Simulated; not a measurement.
# ZnF2: muon and muonium states

Aim: the sites at which an implanted muon comes to rest in ZnF2, and what a muon-spin experiment would see there. The muon is a hydrogen atom in the runs.

Calculated with an electronic-structure code; DFT, PBE, plane-wave PAW, PAW set soft_2, spin-polarised where the cell is neutral, scalar-relativistic.

## 1. The starting structure

The cell holds 25 atoms: 8 Zn, 16 F and 1 H. Its edges and angles: a = 6.268 Å, b = 7.355 Å, c = 7.355 Å, α = 79.5°, β = 115.2°, γ = 115.2°. It derives from ZnF2. Nearest the centre at fractional (0.064, 0.236, 0.366): H25 at 0.00 Å, F16 at 1.75 Å, Zn4 at 1.81 Å, F10 at 1.81 Å, F15 at 1.89 Å, F20 at 1.93 Å, Zn7 at 2.47 Å, Zn8 at 2.57 Å. The cell carries charge +1.

## 2. Start at (0.064, 0.236, 0.366), cell charge +1

The muon is put into a void, 1.75 Å from the nearest atom. The cell has one electron fewer, as for a bare positive muon.

input.yaml

```yaml
crystal:
  lattice:
    - [0.0, 0.0, -6.2676]
    - [4.7048, 4.7048, 3.1338]
    - [4.7048, -4.7048, 3.1338]
  atoms:
    - { symbol: Zn, position: [0.5, 0.5, 0.0] }
    - { symbol: Zn, position: [0.0, 0.5, 0.0] }
    - { symbol: Zn, position: [0.5, 0.0, 0.5] }
    - { symbol: Zn, position: [0.0, 0.0, 0.5] }
    - { symbol: Zn, position: [0.5, 0.0, 0.0] }
    - { symbol: Zn, position: [0.0, 0.0, 0.0] }
    - { symbol: Zn, position: [0.5, 0.5, 0.5] }
    - { symbol: Zn, position: [0.0, 0.5, 0.5] }
    - { symbol: F, position: [0.6512, 0.5, 0.3024] }
    - { symbol: F, position: [0.1512, 0.5, 0.3024] }
    - { symbol: F, position: [0.6512, 0.0, 0.8024] }
    - { symbol: F, position: [0.1512, 0.0, 0.8024] }
    - { symbol: F, position: [0.8488, 0.6976, 0.0] }
    - { symbol: F, position: [0.3488, 0.6976, 0.0] }
    - { symbol: F, position: [0.8488, 0.1976, 0.5] }
    - { symbol: F, position: [0.3488, 0.1976, 0.5] }
    - { symbol: F, position: [0.3488, 0.5, 0.6976] }
    - { symbol: F, position: [0.8488, 0.5, 0.6976] }
    - { symbol: F, position: [0.3488, 0.0, 0.1976] }
    - { symbol: F, position: [0.8488, 0.0, 0.1976] }
    - { symbol: F, position: [0.6512, 0.3024, 0.0] }
    - { symbol: F, position: [0.1512, 0.3024, 0.0] }
    - { symbol: F, position: [0.6512, 0.8024, 0.5] }
    - { symbol: F, position: [0.1512, 0.8024, 0.5] }
    - { symbol: H, position: [0.06406, 0.23577, 0.36577] }
total_charge: 1
kpoints:
  mp_grid: { grid: [2, 2, 2] }
scf:
  lower_state_search: "off"
  occupations: { method: fermi_dirac, width: 0.02 }
hamiltonian:
  xc: pbe
output:
  efg: { contact_densities: true, quadrupole_moments_barn: { Zn: 0.122 } }
  forces: true
# [... lines on directions and stored grids left out ...]
relax:
  f_tol: 0.03
  max_steps: 35
```

Command:

```sh
> dft run input.yaml --threads 2 --pin off --max-ram 5120MiB --backend cpu --events-out ev --progress --plain --runs-dir out
```

Numbers of over 12 decimals in the logs are rounded to 6 here.

Log:

```text
Engine: dft, aarch64-unknown-linux-gnu
Pseudopotentials: kind: paw
Pseudopotential: Zn, paw, valence charge 12, recommended cutoff 420 eV (normal), Zn.paw
Pseudopotential: F, paw, valence charge 7, recommended cutoff 420 eV (normal), F.paw
Pseudopotential: H, paw, valence charge 1, recommended cutoff 420 eV (normal), H.paw
Functional definition: PBE
  parameter kappa = 0.804
  parameter beta = 0.066725
  exchange = pbe_x(kappa = kappa, mu = beta*pi^2/3)
  correlation = pbe_c(beta = beta)
Crystal: 25 atoms, lattice volume = 277.468 Å³
Basis set: ecut = 420 eV, 5411 PW (Γ), exchange–correlation on 90×100×100 points (8 copies of the dense FFT grid, shifted against one another)
Bands: 129, of which v1, the nominal top of the filled ones, is band 104 counted from 1 (103 counted from 0)
Symmetry: 1 space group operations
Space group: P1 (ITA 1), of the structure as read, at distance tolerance 6.5e-5 Å
k-points: 8
Non-local potential: Zn, projectors of the file, l = 0: 2, l = 1: 2, l = 2: 3, l = 3: 1
Non-local potential: F, projectors of the file, l = 0: 2, l = 1: 2, l = 2: 1
Non-local potential: H, projectors of the file, l = 0: 2, l = 1: 1
PAW form: soft (Blöchl's): semilocal exchange-correlation on the pseudo side does not see the compensation charge
PAW one-centre angular grid: Zn, 590 points (default); XC on 64 Gauss nodes
PAW one-centre angular grid: F, 110 points (default); XC on 64 Gauss nodes
PAW one-centre angular grid: H, 110 points (default); XC on 64 Gauss nodes
Initial density: superposition of atomic densities (neutral atoms scaled as one to the charged cell's electrons: chi_scale 0, normalization atom), corrected by the library's trained network
Initial wavefunctions: pseudopotential atomic-orbital guess
Functional: x = pbe(κ = 0.804, μ = 0.219515), c = pbe(β = 0.066725)
SCF iter   1: F=—  HF=-39516.059382 eV  |F-HF|=—  |Δ(HF+E_count)|=         —  Δρ=2.85e-2  dr2=2.41e0  ethr=1.77e-3  ⟨swp⟩=6.0  Hψ=4057  notcnv=0  defer=2
preconditioner: auto → Resta (q_TF=auto, 2.600 Å⁻¹)  ε∞=4.9  [insulator: Δε(μ)=3.029 eV  Ē_g=16.347 eV  σ=0.020 eV  W_gap=1.00  n_scr=70 (ndim 8)  ℏωp=32.2 eV  f_vac=0.109  D(μ)=0.00/eV (n_scr^D=0)  ε∞_Penn≈4.9]
SCF iter   2: F=—  HF=-39515.376081 eV  |F-HF|=—  |Δ(HF+E_count)|=   6.83e-1  Δρ=9.87e-3  dr2=5.07e-1  ethr=1.16e-3  ⟨swp⟩=2.6  Hψ=1829  notcnv=0  defer=133
SCF iter   3: F=—  HF=-39515.203320 eV  |F-HF|=—  |Δ(HF+E_count)|=   1.73e-1  Δρ=4.50e-3  dr2=9.92e-2  ethr=2.44e-4  ⟨swp⟩=2.8  Hψ=1856  notcnv=0  defer=133
SCF iter   4: F=—  HF=-39515.172148 eV  |F-HF|=—  |Δ(HF+E_count)|=   3.12e-2  Δρ=2.77e-3  dr2=1.64e-2  ethr=4.77e-5  ⟨swp⟩=3.0  Hψ=1814  notcnv=0  defer=134
[...]
Fermi energy:    5.539929 eV
[...]
--- Forces (eV/Å), atoms counted from 1 ---
  atom   1  Zn     0.01218027    -0.00619573    -0.00014193
  atom   2  Zn     0.00658963    -0.00331739    -0.00002680
  atom   3  Zn    -0.01462001     0.00442426    -0.00236657
  atom   4  Zn    -0.00372752     0.00284943    -0.00256343
  atom   5  Zn    -0.00276136     0.00433050    -0.00171757
  atom   6  Zn    -0.00083864     0.00110588     0.00190669
  atom   7  Zn    -0.00348345    -0.00123208     0.00310554
  atom   8  Zn    -0.00047805     0.00042362    -0.00377971
[...]
atom  22  F      0.00155793    -0.00153730     0.00459334
  atom  23  F     -0.00629174     0.00407263     0.00365229
  atom  24  F     -0.00298580     0.00274351    -0.00298913
  atom  25  H     -0.00604045    -0.00017963     0.00344078
  max |Σ_I F_I| component: 6.45e-5 eV/Å
--- PAW observables at the nuclei: V_zz in 10²¹ V/m², potentials from the cell's mean, atoms counted from 1 ---
[...]
atom  24  F  V_zz =    -9.066842   η = 0.3588   by run symmetry: allowed
            electrostatic potential = -737.711654 V   contact ρ = 3127.533733 e/Å³
  atom  25  H  V_zz =    +0.800256   η = 0.1846   by run symmetry: allowed
            electrostatic potential = -36.432975 V   contact ρ = 2.052203 e/Å³
--- Band table (eV; the first three rows and the last of 8) ---
  k-point 0: bands = [... 100 lower, 3.5741, 3.7847, 3.8101, 3.8202, 7.2461, 10.6213, 10.8392, 12.2256, ... 21 higher]
  k-point 1: bands = [... 100 lower, 3.5304, 3.5313, 3.7573, 3.7797, 8.7109, 8.7136, 11.4034, 11.5128, ... 21 higher]
  k-point 2: bands = [... 100 lower, 3.4921, 3.4988, 3.6118, 3.6561, 8.7958, 8.8049, 11.2706, 11.5031, ... 21 higher]
  k-point 7: bands = [... 100 lower, 3.3801, 3.4278, 3.4749, 3.7282, 9.5140, 9.5832, 10.9756, 10.9770, ... 21 higher]
--- Relaxed structure (9 steps of the walk, 9 accepted, 0 SCFs on fresh bases) ---
  F+E_penalty+E_count = -39518.21209626 eV   max|allowed force component| = 1.462e-2 eV/Å
  atoms:
    - { symbol: Zn, position: [0.505337, 0.503008, 0.00660116] }
    - { symbol: Zn, position: [0.010414, 0.528194, -0.00842446] }
    - { symbol: Zn, position: [0.499701, -0.00400246, 0.502801] }
    - { symbol: Zn, position: [-0.00563798, -0.029637, 0.517557] }
    - { symbol: Zn, position: [0.500522, 0.010287, -0.00242073] }
    - { symbol: Zn, position: [0.00838815, 0.010317, -0.00285099] }
    - { symbol: Zn, position: [0.505000, 0.488613, 0.512241] }
    - { symbol: Zn, position: [-0.00329311, 0.488458, 0.512067] }
    - { symbol: F, position: [0.639839, 0.466067, 0.312624] }
    - { symbol: F, position: [0.106533, 0.419110, 0.292739] }
    - { symbol: F, position: [0.646681, -0.023063, 0.815553] }
    - { symbol: F, position: [0.136350, -0.039729, 0.810900] }
    - { symbol: F, position: [0.869519, 0.706357, 0.041094] }
    - { symbol: F, position: [0.378987, 0.706267, 0.041347] }
    - { symbol: F, position: [0.864770, 0.185044, 0.534884] }
    - { symbol: F, position: [0.355743, 0.185117, 0.534498] }
[...]
- { symbol: F, position: [0.648927, 0.313830, -0.025639] }
    - { symbol: F, position: [0.140393, 0.313780, -0.025739] }
    - { symbol: F, position: [0.625905, 0.792480, 0.468151] }
    - { symbol: F, position: [0.135358, 0.792398, 0.467821] }
    - { symbol: H, position: [0.00305887, 0.249565, 0.254810] }
[key lines of the parts left out:]
SCF converged after 4 iterations
Free energy (F): -39518.212096 eV
```

It took 90 s on 2 threads of Arm Neoverse V1, shared host; peak memory 0.82 GiB; 2.9 min of CPU time.

The steps of the relaxation:

| step | energy less that of the first step (eV) | largest force component (eV/Å) |
| --- | --- | --- |
| 1 | 0.0000 | 2.1949 |
| 2 | -0.8465 | 1.8425 |
| 3 | -1.7660 | 1.9366 |
| 4 | -2.2853 | 2.0384 |
| 5 | -2.4855 | 1.1321 |
| 6 | -2.7996 | 0.4503 |
| 7 | -3.0153 | 0.1386 |
| 8 | -3.0421 | 0.0149 |
| 9 | -3.0421 | 0.0146 |

The atoms that moved most (Å):

| atom | dx | dy | dz | length |
| --- | --- | --- | --- | --- |
| H25 | -0.457 | 0.587 | 0.078 | 0.748 |
| F10 | -0.426 | -0.335 | -0.004 | 0.542 |
| F20 | 0.461 | 0.285 | -0.005 | 0.542 |
| F14 | 0.235 | -0.154 | -0.032 | 0.283 |
| F13 | 0.235 | -0.152 | 0.026 | 0.281 |
| F12 | -0.147 | -0.227 | -0.005 | 0.270 |
| F18 | 0.187 | 0.180 | -0.004 | 0.260 |
| F15 | 0.105 | -0.223 | -0.030 | 0.249 |

The relaxed structure:

```xyz
25
Lattice="0.0000 0.0000 -6.2676 4.7048 4.7048 3.1338 4.7048 -4.7048 3.1338" Properties=species:S:1:pos:R:3 pbc="T T T"
Zn    2.3976    2.3355   -1.5702
Zn    2.4454    2.5247    1.5636
Zn    2.3467   -2.3844   -1.5688
Zn    2.2956   -2.5744    1.5644
Zn    0.0370    0.0598   -3.1124
Zn    0.0351    0.0620   -0.0292
Zn    4.7088   -0.1112   -0.0287
Zn    4.7073   -0.1111    3.1561
F     3.6636    0.7219   -1.5700
F     3.3491    0.5946    1.5631
F     3.7285   -3.9455   -1.5696
F     3.6282   -4.0020    1.5621
F     3.5166    3.1299   -3.1074
F     3.5174    3.1283   -0.0325
F     3.3871   -1.6459   -3.1639
F     3.3856   -1.6438    0.0255
F     5.7201   -0.8061    1.5643
F     5.8215   -0.7497   -1.5707
F     1.0809   -0.7719   -1.5704
F     1.3906   -0.6451   -4.7055
F     1.3559    1.5971   -3.1641
F     1.3552    1.5974    0.0227
F     5.9310    1.5259    0.0276
F     5.9291    1.5271    3.1009
H     2.3730   -0.0247    1.5614
```

Nearest to the muon at the end: F 1.16 Å, F 1.16 Å, F 2.45 Å, F 2.46 Å, F 2.46 Å, F 2.46 Å. The second moment of the nuclear dipoles gives a zero-field width Δ of 1.476 μs⁻¹; so close to fluorine the signal oscillates rather than decays.

With ¹⁹F at 1.16 Å and ¹⁹F at 1.16 Å as the nearest spin-1/2 nuclei, the zero-field signal is simulated from their dipoles alone.

Zero field, powder, muon with the nuclei of the cluster table alone, static positions. Muon polarisation, P(t) against time:

| time (μs) | muon polarisation, P(t) |
| --- | --- |
| 0.0 | 1.000 |
| 0.5 | 0.575 |
| 1.0 | 0.153 |
| 1.5 | 0.472 |
| 2.0 | 0.714 |
| 2.5 | 0.425 |
| 3.0 | 0.342 |
| 3.5 | 0.530 |
| 4.0 | 0.367 |
| 4.5 | 0.238 |
| 5.0 | 0.677 |
| 5.5 | 0.887 |
| 6.0 | 0.373 |
| 6.5 | 0.174 |
| 7.0 | 0.710 |
| 7.5 | 0.875 |
| 8.0 | 0.387 |
| 8.5 | 0.243 |
| 9.0 | 0.510 |
| 9.5 | 0.446 |
| 10.0 | 0.324 |
| 10.5 | 0.606 |
| 11.0 | 0.648 |
| 11.5 | 0.229 |
| 12.0 | 0.305 |
| 12.5 | 0.897 |
| 13.0 | 0.850 |
| 13.5 | 0.256 |
| 14.0 | 0.266 |
| 14.5 | 0.689 |
| 15.0 | 0.591 |

The relaxation ends 122 meV an atom lower, with a largest force component of 0.015 eV/Å.

## 3. Start at (0.064, 0.236, 0.366), neutral cell

The muon is put into a void, 1.75 Å from the nearest atom. The cell keeps the electron, as for muonium.

input.yaml, as its differences from that of step 2:

```diff
@@ -30,4 +30,5 @@
     - { symbol: F, position: [0.1512, 0.8024, 0.5] }
-    - { symbol: H, position: [0.06406, 0.23577, 0.36577] }
-total_charge: 1
+    - { symbol: H, position: [0.06406, 0.23577, 0.36577], spin: 0.8 }
+magnetization:
+  spin_polarized: true
 kpoints:
```

Log:

```text
[...]
Crystal: 25 atoms, lattice volume = 277.468 Å³
Basis set: ecut = 420 eV, 5411 PW (Γ), exchange–correlation on 90×100×100 points (8 copies of the dense FFT grid, shifted against one another)
Bands: 130, of which v1, the nominal top of the filled ones, is band 105 counted from 1 (104 counted from 0)
Symmetry: 1 space group operations
[...]
k-points: 8
[...]
Starting moments: Σ|m| = 0.8 μB on 1 of 25 sites
[...]
SCF iter   1: F=—  HF=-39534.786396 eV  |F-HF|=—  |Δ(HF+E_count)|=         —  Δρ=9.40e-2 (↑9.26e-2 ↓9.40e-2)  dr2=6.10e1  dr2_m=5.00e-2  M=0.750 μB ∫|m|=0.815 μB  β_m=0.30  ethr=3.10e-3  ⟨swp⟩=6.0  Hψ=8031  notcnv=0  defer=12
[...]
spin=Collinear: Resta preconditioning applied to the charge; magnetization (m = ρ↑ − ρ↓) channel mixes plain (no charge-response kernel on spin).
[...]
- { symbol: Zn, position: [0.00526206, 0.00671068, 0.502731] }
    - { symbol: Zn, position: [0.498204, -0.00603085, 0.0035492] }
    - { symbol: Zn, position: [0.000388166, -0.00602928, 0.00354137] }
    - { symbol: Zn, position: [0.506649, 0.505082, 0.504791] }
    - { symbol: Zn, position: [0.00428442, 0.505068, 0.504802] }
    - { symbol: F, position: [0.659538, 0.512277, 0.305716] }
    - { symbol: F, position: [0.180116, 0.550950, 0.308223] }
    - { symbol: F, position: [0.663160, 0.014763, 0.810511] }
    - { symbol: F, position: [0.161584, 0.014484, 0.807590] }
    - { symbol: F, position: [0.839605, 0.691858, -0.017979] }
    - { symbol: F, position: [0.335360, 0.691860, -0.017966] }
    - { symbol: F, position: [0.843866, 0.199987, 0.496105] }
    - { symbol: F, position: [0.353237, 0.199985, 0.496029] }
[...]
- { symbol: F, position: [0.655240, 0.299028, 0.015484] }
    - { symbol: F, position: [0.160350, 0.299031, 0.015462] }
    - { symbol: F, position: [0.669974, 0.807117, 0.525963] }
    - { symbol: F, position: [0.164192, 0.807105, 0.525984] }
    - { symbol: H, position: [0.00418282, 0.247740, 0.259815] }
[key lines of the parts left out:]
SCF converged after 8 iterations
Magnetization: 1.0000 μB (105.0000 up, 104.0000 down)
Free energy (F): -39509.474699 eV
Fermi energy:    6.264139 eV
```

The job ended after 3 min (2 threads; peak memory 1 GiB; 5.9 min of CPU time).

Relaxation path:

| step | energy less that of the first step (eV) | largest force component (eV/Å) |
| --- | --- | --- |
| 1 | 0.0000 | 1.2826 |
| 2 | -0.2711 | 0.6434 |
| 3 | -0.4173 | 0.1774 |
| 4 | -0.4413 | 0.1147 |
| 5 | -0.4503 | 0.0803 |
| 6 | -0.4588 | 0.0392 |
| 7 | -0.4601 | 0.0161 |
| 8 | -0.4602 | 0.0111 |

The atoms that moved most (Å):

| atom | dx | dy | dz | length |
| --- | --- | --- | --- | --- |
| H25 | -0.442 | 0.555 | 0.081 | 0.714 |
| F20 | -0.238 | -0.259 | -0.003 | 0.351 |
| F10 | 0.267 | 0.212 | -0.003 | 0.341 |
| F23 | 0.144 | -0.100 | -0.022 | 0.177 |
| F24 | 0.144 | -0.100 | 0.015 | 0.176 |
| F13 | -0.112 | 0.058 | -0.017 | 0.127 |
| F14 | -0.112 | 0.058 | 0.010 | 0.126 |
| F11 | 0.108 | 0.031 | -0.003 | 0.112 |

The relaxed structure:

```xyz
25
Lattice="0.0000 0.0000 -6.2676 4.7048 4.7048 3.1338 4.7048 -4.7048 3.1338" Properties=species:S:1:pos:R:3 pbc="T T T"
Zn    2.3608    2.3403   -1.5703
Zn    2.3489    2.3028    1.5635
Zn    2.3730   -2.3937   -1.5703
Zn    2.3968   -2.3337    1.5635
Zn   -0.0117   -0.0451   -3.1303
Zn   -0.0117   -0.0450   -0.0102
Zn    4.7512    0.0014   -0.0107
Zn    4.7512    0.0013    3.1379
F     3.8485    0.9718   -1.5703
F     4.0422    1.1420    1.5636
F     3.8827   -3.7438   -1.5702
F     3.8677   -3.7314    1.5635
F     3.1705    3.3396   -3.1505
F     3.1705    3.3396    0.0099
F     3.2750   -1.3932   -3.1076
F     3.2746   -1.3928   -0.0328
F     5.5619   -1.0089    1.5635
F     5.5821   -1.0134   -1.5702
F     0.8893   -1.0175   -1.5703
F     0.6921   -1.1886   -4.7041
F     1.4797    1.3340   -3.1212
F     1.4796    1.3341   -0.0195
F     6.2719    1.3228   -0.0215
F     6.2719    1.3226    3.1485
H     2.3879   -0.0568    1.5644
```

Nearest to the muon at the end: F 2.04 Å, F 2.04 Å, F 2.26 Å, F 2.26 Å, Zn 2.28 Å, F 2.29 Å. The cell keeps 1.00 μB; muon coupling A_iso 4307 MHz.

## 4. Start at (0.750, 0.500, 0.500), cell charge +1

The muon is put 1.31 Å from its nearest atom, a rough guess at a bonding site. The cell has one electron fewer, as for a bare positive muon.

input.yaml, as its differences from that of step 3:

```diff
@@ -30,5 +30,4 @@
     - { symbol: F, position: [0.1512, 0.8024, 0.5] }
-    - { symbol: H, position: [0.06406, 0.23577, 0.36577], spin: 0.8 }
-magnetization:
-  spin_polarized: true
+    - { symbol: H, position: [0.75, 0.5, 0.5] }
+total_charge: 1
 kpoints:
@@ -43,3 +42,2 @@
   forces: true
-# [... lines on directions and stored grids left out ...]
 relax:
```

Log:

```text
[...]
Crystal: 25 atoms, lattice volume = 277.468 Å³
Basis set: ecut = 420 eV, 5411 PW (Γ), exchange–correlation on 90×100×100 points (8 copies of the dense FFT grid, shifted against one another)
Bands: 129, of which v1, the nominal top of the filled ones, is band 104 counted from 1 (103 counted from 0)
Symmetry: 8 space group operations
[...]
k-points: 5 of 8
[...]
SCF iter   1: F=—  HF=-39515.146618 eV  |F-HF|=—  |Δ(HF+E_count)|=         —  Δρ=2.25e-2  dr2=9.16e-1  ethr=1.77e-3  ⟨swp⟩=6.0  Hψ=2654  notcnv=0  defer=4
[...]
SCF iter   8: F=-39514.809171 eV  HF=-39514.809173 eV  |F-HF|=1.31e-6  |Δ(HF+E_count)|=   3.37e-5  Δρ=5.40e-5  dr2=4.79e-6  ethr=1.08e-8  ⟨swp⟩=2.2  Hψ=2200  notcnv=0
SCF 1 converged in 8 iterations: F = -39514.809171 eV  dr2 = 4.79e-6
[...]
- { symbol: Zn, position: [0.502710, 0.00542049, 0.500000] }
    - { symbol: Zn, position: [-0.00271025, -0.00542049, 0.500000] }
    - { symbol: Zn, position: [0.5, 0, -1.0554425161502259e-19] }
    - { symbol: Zn, position: [0, 0, -1.0554425161502284e-19] }
    - { symbol: Zn, position: [0.457783, 0.500000, 0.500000] }
    - { symbol: Zn, position: [0.042217, 0.500000, 0.500000] }
    - { symbol: F, position: [0.663915, 0.500000, 0.327831] }
    - { symbol: F, position: [0.142957, 0.5, 0.285914] }
    - { symbol: F, position: [0.653153, 0.00533757, 0.800968] }
    - { symbol: F, position: [0.147815, -0.00533757, 0.800968] }
    - { symbol: F, position: [0.846630, 0.693260, 0.0] }
    - { symbol: F, position: [0.346630, 0.693260, 0.0] }
    - { symbol: F, position: [0.856613, 0.204355, 0.500000] }
    - { symbol: F, position: [0.347742, 0.204355, 0.500000] }
[...]
- { symbol: F, position: [0.653370, 0.306740, 0.0] }
    - { symbol: F, position: [0.153370, 0.306740, 0.0] }
    - { symbol: F, position: [0.643387, 0.795645, 0.500000] }
    - { symbol: F, position: [0.152258, 0.795645, 0.500000] }
    - { symbol: H, position: [0.750000, 0.500000, 0.500000] }
[key lines of the parts left out:]
SCF converged after 3 iterations
Free energy (F): -39516.396741 eV
Fermi energy:    5.608968 eV
```

It took 40 s on 2 threads; peak memory 0.77 GiB.

Relaxation path:

| step | energy less that of the first step (eV) | largest force component (eV/Å) |
| --- | --- | --- |
| 1 | 0.0000 | 4.7300 |
| 2 | -0.8587 | 3.0239 |
| 3 | -1.3629 | 2.0454 |
| 4 | -1.5767 | 0.2293 |
| 5 | -1.5661 | 0.4544 |
| 6 | -1.5856 | 0.1938 |
| 7 | -1.5876 | 0.0134 |
| 8 | -1.5876 | 0.0134 |

Relaxation step 5 was tried and not accepted.

Forces are held to the 8 operations that the run works with; a distortion that breaks them can't arise in this run.

The atoms that moved most (Å):

| atom | dx | dy | dz | length |
| --- | --- | --- | --- | --- |
| Zn7 | 0.000 | 0.000 | 0.265 | 0.265 |
| Zn8 | 0.000 | 0.000 | -0.265 | 0.265 |
| F18 | -0.120 | 0.120 | 0.000 | 0.169 |
| F9 | 0.120 | -0.120 | 0.000 | 0.169 |
| F17 | 0.078 | -0.078 | 0.000 | 0.110 |
| F10 | -0.078 | 0.078 | 0.000 | 0.110 |
| Zn1 | 0.053 | -0.053 | 0.000 | 0.075 |
| Zn2 | -0.053 | 0.053 | 0.000 | 0.075 |

Nearest to the muon at the end: F 1.15 Å, F 1.15 Å, Zn 1.83 Å, Zn 1.83 Å, F 2.53 Å, F 2.53 Å. The second moment of the nuclear dipoles gives a zero-field width Δ of 1.524 μs⁻¹; so close to fluorine the signal oscillates rather than decays.

(Part 1 of 2 ends here.)

[Logs are printed without paths, hosts, clocks, repeated set-up lines and the standing remarks that a program may print on its own settings, such as how far it seeks lower states.]

[Hosts, paths, dates, database ids (printed as entryN), source tags and the programs' standing remarks are cut or masked in the printed files.]
